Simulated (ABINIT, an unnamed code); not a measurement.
# AlGaN2 (P3m1): Bethe-Salpeter spectra with ABINIT, part 3 of 3

Wanted: excitons and ε₂ of AlGaN2 (P3m1), with cost.

ABINIT 10.8.3.22 (patched build) and the unnamed code; LDA and many-body steps on it, plane waves. Known limits of the many-body steps: not at the basis limit; exchange with frozen shells missing; no spin-orbit coupling; coarse k mesh; bindings not settled in the k mesh.

So far. Step 13 (Empty states on the mesh, 6×6×4 mesh, 29 bands): On this mesh the gap is 3.248 eV.

### Step 14. Denser, shifted k mesh (6×6×4)

This step: Bethe-Salpeter equation on LDA with a scissors shift, plane waves, norm-conserving pseudopotentials.

File run.abi:

```
acell 3*1.0 Angstrom
rprim 
  3.145282644058 -0.000000000015 0.000000000000
  -1.572641322016 2.723894671844 0.000000000000
  0.000000000000 0.000000000000 5.096893730000
ntypat 3
znucl 13 31 7
natom 4
typat 1 2 3 3
xred 
  0.000000000000 0.000000000000 0.999263770000
  0.666666666667 0.333333333333 0.497174210000
  0.666666666667 0.333333333333 0.111803640000
  0.000000000000 0.000000000000 0.628158390000
pp_dirpath "pseudos"
pseudos "Al.upf, Ga.upf, N.upf"
ecut 36
ngkpt 6 6 4
nshiftk 1
shiftk 0.11 0.21 0.31
kptopt 3
chksymbreak 0
istwfk *1
occopt 1
irdwfk 1
optdriver 99
bs_calctype 1
mbpt_sciss 0.878 eV
bs_loband 8
nband 17
bs_exchange_term 1
bs_coulomb_term 21
bs_coupling 0
bs_algorithm 2
bs_freq_mesh 0 10 0.1 eV
zcut 0.15 eV
ecuteps 3
ecutwfn 18
inclvkb 2
mdf_epsinf 5.11
irdden 1
bs_haydock_niter 300
bs_haydock_tol -0.02 0
indata_prefix "in"
outdata_prefix "out"
tmpdata_prefix "tmp"
```

On the command line:

```sh
$ abinit run.abi > log
```

Numbers of over 12 decimals in the logs are rounded to 6 here.

The program printed:

```text
.Version 10.8.3.22 of ABINIT. v10.8.2 released Aug 2026.

 Symmetries : space group P3 m 1 (#156); Bravais hP (primitive hexag.)
[... echo of the input left out ...]
== DATASET  1 ==================================================================
-   mpi_nproc: 1, omp_nthreads: -1 (-1 if OMP is not activated)

--- !DatasetInfo
iteration_state: {dtset: 1, }
dimensions: {natom: 4, nkpt: 144, mband: 17, nsppol: 1, nspinor: 1, nspden: 1, mpw: 1093, }
cutoff_energies: {ecut:  18.0, pawecutdg:  -1.0, }
[...]
0.1000   4.4447   0.0024   4.0617   0.0016   4.6604   0.0028
   0.2000   4.4471   0.0048   4.0632   0.0031   4.6632   0.0056
[...]
0.8000   4.4955   0.0199   4.0947   0.0128   4.7207   0.0236
   0.9000   4.5096   0.0226   4.1038   0.0145   4.7375   0.0269

== END DATASET(S) ==============================================================
================================================================================

 -outvars: echo values of variables after computation  --------
           etotal      0.0000000000E+00
            nband          17
             nkpt         144
          spgroup         156
 [... the other variables as echoed above ...]

 Calculation completed.
```

This step gave:

- direct gap of the transition levels: 4.126 eV
- transitions in the window: 3456
- Coulomb term of one mesh cell: 0.4339 eV

### Step 15. First band above the last

run.abi: that of step 14 with these lines changed.

```diff
@@ -17,6 +17,6 @@
 ecut 36
-ngkpt 6 6 4
+ngkpt 3 3 2
 nshiftk 1
-shiftk 0.11 0.21 0.31
-kptopt 3
+shiftk 0 0 0
+kptopt 1
 chksymbreak 0
@@ -28,17 +28,14 @@
 mbpt_sciss 0.878 eV
-bs_loband 8
-nband 17
+bs_loband 16
+nband 15
 bs_exchange_term 1
-bs_coulomb_term 21
+bs_coulomb_term 11
 bs_coupling 0
-bs_algorithm 2
-bs_freq_mesh 0 10 0.1 eV
+bs_algorithm 1
+bs_freq_mesh 0 7 0.05 eV
 zcut 0.15 eV
-ecuteps 3
+ecuteps 3.6
 ecutwfn 18
 inclvkb 2
-mdf_epsinf 5.11
-irdden 1
-bs_haydock_niter 300
-bs_haydock_tol -0.02 0
+irdscr 1
 indata_prefix "in"
```

On the command line:

```sh
$ abinit run.abi > log
```

The program printed:

```text
.Version 10.8.3.22 of ABINIT. v10.8.2 released Aug 2026.

 Symmetries : space group P3 m 1 (#156); Bravais hP (primitive hexag.)
================================================================================
 Values of the parameters that define the memory need of the present run
     intxc =       0    ionmov =       0      iscf =       7    lmnmax =       6
     lnmax =       6     mgfft =      40  mpssoang =       3    mqgrid =    3001
     natom =       4  nloc_mem =       1    nspden =       1   nspinor =       1
    nsppol =       1      nsym =       6    n1xccc =    2501    ntypat =       3
    occopt =       1   xclevel =       1
-    mband =          15        mffmem =           1         mkmem =           6
       mpw =        1099          nfft =       23040          nkpt =           6
================================================================================
  Rough estimation (10% accuracy) of disk space for files :
================================================================================

--------------------------------------------------------------------------------
------------- Echo of variables that govern the present computation ------------
--------------------------------------------------------------------------------
 -outvars: echo values of preprocessed input variables --------
            acell      1.8897261259E+00  1.8897261259E+00  1.8897261259E+00 Bohr

     bs_algorithm           1
     bs_freq_mesh      0.00000000E+00  2.57245255E-01  1.83746611E-03 Hartree
        bs_loband          16
      chksymbreak           0
             ecut      1.80000000E+01 Hartree
          ecuteps      3.60000000E+00 Hartree
          ecutwfn      1.80000000E+01 Hartree
-          fftalg         112
           irdscr           1
[...]
6)     3.33333333E-01  3.33333333E-01  5.00000000E-01       0.11111

 Together with  6 symmetry operations and time-reversal symmetry
 yields    18 points in the full Brillouin Zone.

 vcoul_init : cutoff-mode = AUXILIARY_FUNCTION
 q-points for optical limit:   1
     1)      0.000010    0.000020    0.000030
 setmesh: FFT mesh size selected  =    15x   15x   27
          total number of points  =         6075

 ==== Fundamental parameters for the solution of the Bethe-Salpeter equation: ====
 Algorithm: Direct diagonalization.
 Dimension of the v, W matrices,  npweps  = 99
 Cutoff for the wavefunctions,    npwwfn  = 1099
 Number of k-points in the IBZ,   nkibz   = 6
 Highest empty band included,     nband   = 15
 === Spin UP ===
 Number of resonant transitions          0
 Lowest occupied state                   16
 Highest occupied state                  13
 Lowest unoccupied state                 14
 Highest unoccupied state                15
 Minimum frequency [eV]           Emin    =   0.00
 Maximum frequency [eV]           Emax    =   7.00
 Frequency step [eV]              dE      =   0.05
 Lorentzian broadening [eV]       eta     =   0.15
 RPA L0 with KS energies and KS wavefunctions
 Scissors operator energy [eV] =          0.88
 Local fields effects (v term) included
 Excitonic effects (W term) included
 Full W_GG' included
 W is read from an external SCR file
 Resonant-only calculation (Hermitian case)

 Calculating epsilon_Macro(q-->0,w), along the following directions:
 q = (  0.819237  0.000000  0.000000) [r.l.u.]
 q = (  0.000000  0.819237  0.000000) [r.l.u.]
 q = (  0.000000  0.000000  1.532938) [r.l.u.]
 q = (  0.945973 -0.472986  0.000000) [r.l.u.]
 q = ( -0.000000  0.819237  0.000000) [r.l.u.]
 q = (  0.000000  0.000000  1.532938) [r.l.u.]
 Number of electrons calculated from density =   25.8405; Expected =   26.0000
 average of density, n =  0.087690
 r_s =    1.3963
 omega_plasma =   28.5647 [eV]

. Writing resonant excitonic Hamiltonian on file out_BSR; file size=   0.00 [Gb].

--- !ERROR
message: |
    Wrong number of transitions: my_hsize= 0

--- from the log ---
Wrong number of transitions: my_hsize= 0
```

The run stopped with an error.

The program's words: Wrong number of transitions: my_hsize= 0

The fault put into this input: a window without a filled band.

### Step 16. The runs together

| run | mesh | transitions | broadening (eV) | direct gap (eV) | lowest state (eV) | binding (eV) | mesh cell's term (eV) | tallest peak (eV) | height |
| --- | --- | --- | --- | --- | --- | --- | --- | --- | --- |
| excitons | 3×3×2 | 432 | 0.15 | 3.799 | 3.197 | 0.602 | 0.671 | 6.40 | 19.2 |
| triplet (no exchange term) | 3×3×2 | 180 | 0.15 | 3.799 | 3.108 | 0.691 | 0.671 | - | - |
| beyond Tamm-Dancoff | 3×3×2 | 180 | 0.15 | 3.799 | 3.200 | 0.599 | 0.671 | 6.60 | 16.6 |
| RPA with local fields (no direct term) | 3×3×2 | 432 | 0.15 | 3.799 | - | - | - | 8.60 | 22.4 |
| model screening | 3×3×2 | 432 | 0.15 | 3.799 | - | - | 0.868 | 6.40 | 19.0 |
| denser, shifted k mesh (6×6×4) | 6×6×4 | 3456 | 0.15 | 4.126 | - | - | 0.434 | 6.10 | 10.9 |
| denser, shifted k mesh (6×6×4) | 6×6×4 | 3456 | 0.15 | 4.126 | - | - | 0.434 | 6.10 | 10.9 |

### Step 17. Outcome

* excitons: lowest state 3.197 eV (not settled in the k mesh)
* triplet (no exchange term): lowest state 3.108 eV (not settled in the k mesh)
* beyond Tamm-Dancoff: lowest state 3.200 eV (not settled in the k mesh)
* RPA with local fields (no direct term): tallest peak 8.6 eV
* model screening: tallest peak 6.4 eV
* denser, shifted k mesh (6×6×4): tallest peak 6.1 eV
* denser, shifted k mesh (6×6×4): tallest peak 6.1 eV

On the 3×3×2 mesh the lowest exciton lies at 3.197 eV, 0.602 eV below the direct gap; one cell of the mesh carries a screened Coulomb term of 0.67 eV by a cubic estimate, rough for this lattice, so this binding is not shown settled. Triplet (no exchange term), against «excitons (3×3×2)»: the lowest state moves by −0.088 eV (keys changed: bs_loband, nband, bs_exchange_term and bs_freq_mesh). Triplets are dark. Beyond Tamm-Dancoff, against «excitons (3×3×2)»: the lowest state stays within 0.01 eV (keys changed: bs_loband, nband, bs_coupling and bs_freq_mesh). RPA with local fields (no direct term), against «excitons (3×3×2)»: the tallest peak goes from 6.40 eV to 8.60 eV (keys changed: bs_coulomb_term, bs_algorithm, bs_haydock_niter and bs_haydock_tol). Model screening, against «excitons (3×3×2)»: the tallest peak stays (keys changed: bs_coulomb_term, bs_algorithm, irdscr, mdf_epsinf, irdden, bs_haydock_niter and bs_haydock_tol). Denser, shifted k mesh (6×6×4), against «model screening (3×3×2)»: the tallest peak goes from 6.40 eV to 6.10 eV (keys changed: ngkpt, shiftk, kptopt and ecuteps). Denser, shifted k mesh (6×6×4), against «denser, shifted k mesh (6×6×4)»: the tallest peak stays. For «beyond Tamm-Dancoff» the program prints the energy to 0.01 eV alone, so further digits and smaller shifts mean nothing. A rigid shift treats all transitions alike. In the G0W0 table the openings from the upper filled bands to the empty bands at the same k run from +0.88 to +1.02 eV (median +0.95), where the shift is +0.88 eV, so peaks stand off by such differences. Lines within a few meV of each other can be one level split by numerical noise, or distinct levels. Screening is static and electronic alone, and only transitions inside the band window count. The 3×3×2 mesh is coarse for this cell, which bears on the long-range parts of exchange and screening. The norm-conserving file of at least one element keeps a d shell over frozen s and p shells of the same row. Exchange with those shells is missing from the self-energy, an error of 0.3 to 0.9 eV in cases checked, whose sign depends on which edge lies on those atoms. The many-body steps are scalar-relativistic: spin-orbit coupling is not in them.

[Paths, hosts, dates, memory and timing lines, banners, echoed tables and standing remarks are left out of the program output.]

[Logs are printed without paths, hosts, clocks, repeated set-up lines and the standing remarks that a program may print on its own settings, such as how far it seeks lower states.]

[Runs of the session that timed out or met a known fault of the program may be left out.]

[Hosts, paths, dates, database ids (printed as entryN), source tags and the programs' standing remarks are cut or masked in the printed files.]

[G0W0 gaps are taken among the corrected bands and points alone; a level outside them can change the order at an edge.]

[Where the unnamed code stands beside ABINIT at settings called matched, ABINIT's density can come from a denser mesh and the files from another edition; pairs whose starting gaps differed by over 0.03 eV were left out, so agreement reads better than it is.]
